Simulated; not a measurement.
# Quasiparticle gap of CsPb2Cl5 (I4/mcm), part 3 of 3

Wanted: the gap of CsPb2Cl5 (I4/mcm) with a many-body correction, and the time that it takes.

LDA, then G0W0 on it, plane waves, PAW. Known limits of the many-body steps: finite bands, screening cutoff and k mesh; no spin-orbit coupling in G0W0; screening cutoff under 40 eV in some runs.

So far. Step 2 (Bands along the symmetry lines): Over mesh and path the gap is 3.585 eV, from k = (-0.261, 0.261, 0.261) to k = (0.500, 0.500, -0.500). The least direct gap found is 3.753 eV, at k = (0.000, 0.000, 0.350). On the 4×4×4 mesh alone the same run gives 3.587 eV, so that mesh misses an edge of LDA: 3.587 − 3.585 = +0.002 eV. Step 3 (G0W0 on the 4×4×4 mesh): Over all 13 irreducible mesh points the G0W0 gap is 5.275 eV, from k = (0.250, -0.250, -0.500) to k = (-0.500, -0.500, -0.500).

### Step 4. Spin-orbit coupling

This run has two-component orbitals with spin-orbit coupling.

This step: DFT, LDA with spin-orbit coupling, plane waves, PAW.

Contents of input.yaml:

```yaml
crystal:
  lattice:
    - [-4.0535, 4.0535, 7.349]
    - [4.0535, -4.0535, 7.349]
    - [4.0535, 4.0535, -7.349]
  atoms:
    - { symbol: Cs, position: [0.25, 0.25, 0.0] }
    - { symbol: Cs, position: [0.75, 0.75, 0.0] }
    - { symbol: Pb, position: [0.33162, 0.16838, 0.5] }
    - { symbol: Pb, position: [0.16838, 0.66838, 0.83676] }
    - { symbol: Pb, position: [0.66838, 0.83162, 0.5] }
    - { symbol: Pb, position: [0.83162, 0.33162, 0.16324] }
    - { symbol: Cl, position: [0.2805, 0.4707, 0.5] }
    - { symbol: Cl, position: [0.4707, 0.9707, 0.1902] }
    - { symbol: Cl, position: [0.9707, 0.7805, 0.5] }
    - { symbol: Cl, position: [0.7805, 0.2805, 0.8098] }
    - { symbol: Cl, position: [0.2195, 0.7195, 0.1902] }
    - { symbol: Cl, position: [0.0293, 0.2195, 0.5] }
    - { symbol: Cl, position: [0.5293, 0.0293, 0.8098] }
    - { symbol: Cl, position: [0.7195, 0.5293, 0.5] }
    - { symbol: Cl, position: [0.0, 0.0, 0.0] }
    - { symbol: Cl, position: [0.5, 0.5, 0.0] }
kpoints:
  mp_grid: { grid: [4, 4, 4] }
  band_path:
    path:
      - [0.0, 0.0, 0.0]
      - [0.0, 0.0, 0.5]
      - [0.25, 0.25, 0.25]
      - [0.0, 0.5, 0.0]
      - [0.5, 0.5, -0.5]
      - [0.32605782, 0.67394218, -0.32605782]
      - [-0.32605782, 0.32605782, 0.32605782]
      - [-0.15211564, 0.15211564, 0.5]
      - [-0.260846256, 0.260846256, 0.260846256]
      - [0.0, 0.0, 0.35]
    npoints: 1
hamiltonian:
  xc: lda
scf:
  occupations: { method: fixed }
  n_extra_bands: 18
magnetization:
  noncollinear: true
  spin_orbit: true
output:
  eigenvalues: true
```

On the command line:

```
> dft run input.yaml --threads 3 --pin off --max-ram 92160MiB --backend cuda --events-out ev --progress --plain --runs-dir out --devices 1 --max-vram 13GiB  # rebuilt from the run's record
```

Numbers of over 12 decimals in the logs are rounded to 6 here.

The program printed:

```text
[...]
GPUs: using 1 of 1 available (devices: 1).
[...]
non-collinear run that drives no moment, with spin-orbit: no starting moment large enough to seed its density (crystal.atoms[].spin), no starting occupations that ask for one, no magnetisation constraint and no magnetic field, so the semilocal B_xc is pinned to zero
[...]
GPU FFT provider: cuFFT
GPU libraries: cuBLAS 13.8.2, cuFFT 12.4.0, cuSOLVER 12.3.4
Crystal: 16 atoms, lattice volume = 483.002 Å³
Basis set: ecut = 420 eV, 9485 PW (Γ)
Bands: 162, of which v1, the nominal top of the filled ones, is band 144 counted from 1 (143 counted from 0)
Symmetry: 16 space group operations + 16 with time reversal
[...]
k-points: 13 of 64
Projection manifold: j_resolved (fully-relativistic pseudo-atomic orbitals)
[...]
GPU buffer pool allocated for 262144 grid points (all kernels)
[...]
SCF iter   1: F=—  HF=-68040.287991 eV  |F-HF|=—  |Δ(HF+E_count)|=         —  Δρ=2.39e-2  dr2=8.75e0  dr2_m=0.00e0 (ungated)  ethr=3.10e-3  |M|=0.00e0 ∫|m|=0.00e0 μB  |m|>n=0.0e0 m-floor=0.0e0 τ_xc=0.0e0  β_m=0.30  ⟨swp⟩=5.7  Hψ=4303  notcnv=0  defer=168
[...]
spin=Noncollinear: Resta preconditioning applied to the charge; magnetization (m_x, m_y, m_z) channels mix plain (no charge-response kernel on spin).
SCF iter   2: F=—  HF=-68038.468332 eV  |F-HF|=—  |Δ(HF+E_count)|=    1.82e0  Δρ=1.63e-2  dr2=4.65e0  dr2_m=0.00e0 (ungated)  ethr=3.10e-3  |M|=0.00e0 ∫|m|=0.00e0 μB  |m|>n=0.0e0 m-floor=0.0e0 τ_xc=0.0e0  β_m=0.65  ⟨swp⟩=2.5  Hψ=1290  notcnv=0  defer=176
[...]
SCF iter   9: F=-68036.382058 eV  HF=-68036.382058 eV  |F-HF|=1.48e-8  |Δ(HF+E_count)|=   4.67e-7  Δρ=3.23e-6  dr2=7.31e-8  dr2_m=0.00e0 (ungated)  ethr=6.94e-11  |M|=0.00e0 ∫|m|=0.00e0 μB  |m|>n=0.0e0 m-floor=0.0e0 τ_xc=0.0e0  ⟨swp⟩=11.5  Hψ=5864  notcnv=0
SCF 1 converged in 9 iterations: F = -68036.382058 eV  dr2 = 7.31e-8
[...]
SCF converged after 9 iterations
Magnetization: |M| = 0.0000 μB,  M = (+0.0000, +0.0000, +0.0000) μB
Absolute magnetization: 0.0000 μB (∫|m|)
  site 0: m = (+0.0000, +0.0000, +0.0000) μB, |m| = 0.0000 μB  (R = 1.47 Å)
  site 1: m = (+0.0000, +0.0000, +0.0000) μB, |m| = 0.0000 μB  (R = 1.47 Å)
  site 2: m = (+0.0000, +0.0000, +0.0000) μB, |m| = 0.0000 μB  (R = 1.13 Å)
  site 3: m = (+0.0000, +0.0000, +0.0000) μB, |m| = 0.0000 μB  (R = 1.13 Å)
  site 4: m = (+0.0000, +0.0000, +0.0000) μB, |m| = 0.0000 μB  (R = 1.13 Å)
  site 5: m = (+0.0000, +0.0000, +0.0000) μB, |m| = 0.0000 μB  (R = 1.13 Å)
  site 6: m = (+0.0000, +0.0000, +0.0000) μB, |m| = 0.0000 μB  (R = 1.13 Å)
  site 7: m = (+0.0000, +0.0000, +0.0000) μB, |m| = 0.0000 μB  (R = 1.13 Å)
[...]
site 12: m = (+0.0000, +0.0000, +0.0000) μB, |m| = 0.0000 μB  (R = 1.13 Å)
  site 13: m = (+0.0000, +0.0000, +0.0000) μB, |m| = 0.0000 μB  (R = 1.13 Å)
  site 14: m = (+0.0000, +0.0000, +0.0000) μB, |m| = 0.0000 μB  (R = 1.24 Å)
  site 15: m = (+0.0000, +0.0000, +0.0000) μB, |m| = 0.0000 μB  (R = 1.24 Å)
Free energy (F): -68036.382058 eV
[...]
Internal energy: -68036.382058 eV  (E = F + TS)
E sigma→0 (E₀):  -68036.382058 eV
Fermi energy:    3.191798 eV
[...]
--- Band table (eV; the first three rows and the last of 13) ---
  k-point 0: bands = [... 140 lower, 2.9258, 2.9258, 2.9380, 2.9380, 6.1745, 6.1745, 6.3970, 6.3970, ... 14 higher]
  k-point 1: bands = [... 140 lower, 2.9135, 2.9135, 3.0930, 3.0930, 6.3241, 6.3241, 6.5987, 6.5987, ... 14 higher]
  k-point 2: bands = [... 140 lower, 2.9802, 2.9802, 3.0700, 3.0700, 6.3233, 6.3233, 6.3530, 6.3530, ... 14 higher]
  k-point 12: bands = [... 140 lower, 2.9385, 2.9385, 2.9630, 2.9630, 6.1448, 6.1448, 6.3753, 6.3753, ... 14 higher]
```

Run time: 13 s. Hardware: 1 × NVIDIA H100 80GB HBM3 (shared by 6 runs) with 3 threads of AMD EPYC 7R13 (Zen 3), shared host; peak memory 1.6 GiB; 15 s of CPU time.

Numbers from this step:

```yaml
gap: 2.953 eV
valence_top_at: k = (-0.261, 0.261, 0.261)
conduction_bottom_at: M
least_direct_gap: 3.141 eV
```

Over mesh and listed points the gap is 2.953 eV, from k = (-0.261, 0.261, 0.261) to k = (0.500, 0.500, -0.500). The least direct gap found is 3.141 eV, at k = (0.250, -0.250, -0.500). LDA+SOC against LDA: 2.953 − 3.585 = −0.632 eV, with the same mesh, set of files (read in its fully relativistic form for the spin-orbit run) and cutoff, and both edges at the same k points. The spin-orbit run sees mesh and listed points alone, so its gap is an upper bound: the coupling can move an edge off these points, and the change over the zone, its sign included where it is small, is not known.

### Step 5. The runs together

Each gap is the least one over the points named; times are wall times on shared hosts, not benchmarks. A G0W0 time includes the run's own self-consistent start. Runs with listed points see these and the mesh alone, so an edge that moves elsewhere is missed. Rows marked * are further runs, not shown as steps, whose inputs differ from the G0W0 step on the same start in the columns given; solver thresholds can differ too. Symmetry makes (0.500, 0.500, -0.500) and (-0.500, -0.500, -0.500) one point.

```
    level   mesh       files, cutoff  bands summed, screening                          points  gap (eV)              valence top         conduction bottom  least direct gap (eV)     time
      LDA  4×4×4  soft_2 PAW, 420 eV                        -                   mesh and path     3.585   (-0.261, 0.261, 0.261)    (0.500, 0.500, -0.500)                  3.753     12 s
  LDA+SOC  4×4×4  soft_2 PAW, 420 eV                        -          mesh and listed points     2.953   (-0.261, 0.261, 0.261)    (0.500, 0.500, -0.500)                  3.141     13 s
G0W0@LDA*  4×4×4  soft_2 PAW, 420 eV               252, 30 eV  all 13 irreducible mesh points     5.158  (0.250, -0.250, -0.500)  (-0.500, -0.500, -0.500)                  5.436     44 s
G0W0@LDA*  4×4×4  soft_2 PAW, 420 eV               581, 60 eV  all 13 irreducible mesh points     5.191  (0.250, -0.250, -0.500)  (-0.500, -0.500, -0.500)                  5.414    2 min
 G0W0@LDA  4×4×4  soft_2 PAW, 420 eV             1168, 100 eV  all 13 irreducible mesh points     5.275  (0.250, -0.250, -0.500)  (-0.500, -0.500, -0.500)                  5.447  5.7 min
G0W0@LDA*  2×2×2  soft_2 PAW, 420 eV               581, 60 eV   all 4 irreducible mesh points     5.243   (0.000, -0.500, 0.000)  (-0.500, -0.500, -0.500)                  5.449     16 s
```

### Step 6. Results

* LDA gap over mesh and path: 3.585 eV, from k = (-0.261, 0.261, 0.261) to k = (0.500, 0.500, -0.500)
* G0W0@LDA gap over all 13 irreducible mesh points: 5.275 eV, from k = (0.250, -0.250, -0.500) to k = (-0.500, -0.500, -0.500)
* LDA+SOC gap over mesh and listed points: 2.953 eV
* GW settings: 4×4×4 mesh, 1096 empty bands, screening to 100 eV
* known limits: finite bands, screening cutoff and k mesh; no spin-orbit coupling in G0W0; screening cutoff under 40 eV in some runs

Over all 13 irreducible mesh points the G0W0 gap is 5.275 eV, from k = (0.250, -0.250, -0.500) to k = (-0.500, -0.500, -0.500). The LDA gap of this run on the mesh is 3.587 eV. Other states bound it: the two that bound the G0W0 gap lie 3.664 eV apart in LDA, so state for state the correction is 5.275 − 3.664 = +1.611 eV, while gap against gap it is 5.275 − 3.587 = +1.688 eV. The valence state moves by 2.461 − 3.199 = −0.738 eV and the conduction state by 7.736 − 6.863 = +0.873 eV, on the run's own scale; with 252 bands the edge states move by −0.159 and +1.335 eV, so the split between the edges depends on the bands and cutoff. Over mesh and path, LDA puts the valence top at k = (-0.261, 0.261, 0.261), where no G0W0 correction was computed. The G0W0 gap over the whole zone is therefore not known from this run; at its settings it can only be equal to or under the 5.275 eV found, and no correction is carried over from another point. For the start itself the gap is 3.585 eV over mesh and path and 3.587 eV on the mesh of the G0W0 run. From 252 bands and 30 eV to 1168 bands and 100 eV the gap moves by 5.275 − 5.158 = +0.117 eV (rung by rung 5.158, 5.191, 5.275 eV); bands and screening cutoff rise together, so their parts are not told apart. A line in one over the bands through the two highest rungs gives 5.275 + (5.275 − 5.191) × 581 / (1168 − 581) = 5.358 eV, and through the pair below 5.191 + (5.191 − 5.158) × 252 / (581 − 252) = 5.216 eV. Carried level by level, other states would bound the gap (5.331 eV), so the limit is not known. With the 2×2×2 mesh in place of the 4×4×4 mesh and all else as in the G0W0@LDA row with 581 bands, the gap differs by 5.243 − 5.191 = +0.052 eV, and that of the start by 3.614 − 3.587 = +0.027 eV; an edge lies at another k point, so this need not be the shift of one pair of states. LDA+SOC against LDA: 2.953 − 3.585 = −0.632 eV, with the same mesh, set of files (read in its fully relativistic form for the spin-orbit run) and cutoff, and both edges at the same k points. The spin-orbit run sees mesh and listed points alone, so its gap is an upper bound: the coupling can move an edge off these points, and the change over the zone, its sign included where it is small, is not known. What spin-orbit coupling does to the G0W0 levels was not computed, so no sum with the G0W0 gap is formed. The G0W0 runs are scalar-relativistic. G0W0 is shown with one set of atomic data (soft_2 PAW), so the error from the files is not known here. A screening cutoff under 40 eV is crude: G0W0@LDA with 252 bands at 30 eV.

[Paths, hosts, dates, memory and timing lines, banners, echoed tables and standing remarks are left out of the program output.]

[Logs are printed without paths, hosts, clocks, repeated set-up lines and the standing remarks that a program may print on its own settings, such as how far it seeks lower states.]

[Runs of the session that timed out or met a known fault of the program may be left out.]

[Cells called generated may have been cut or substituted from an entry of the Crystallography Open Database or the Materials Project.]

[Hosts, paths, dates, database ids (printed as entryN), source tags and the programs' standing remarks are cut or masked in the printed files.]

[Where an RPA ε∞ is given, it is that of the G0W0 mesh and is not shown converged in it. Names of k-points follow the symmetry that the program found, which can be lower than the space group named. Band edges on a path are those of the sampled points; other points can move an edge, and change direct to indirect where valleys lie close.]

[Hybrid gaps are those of their k-mesh and are not shown converged in it.]
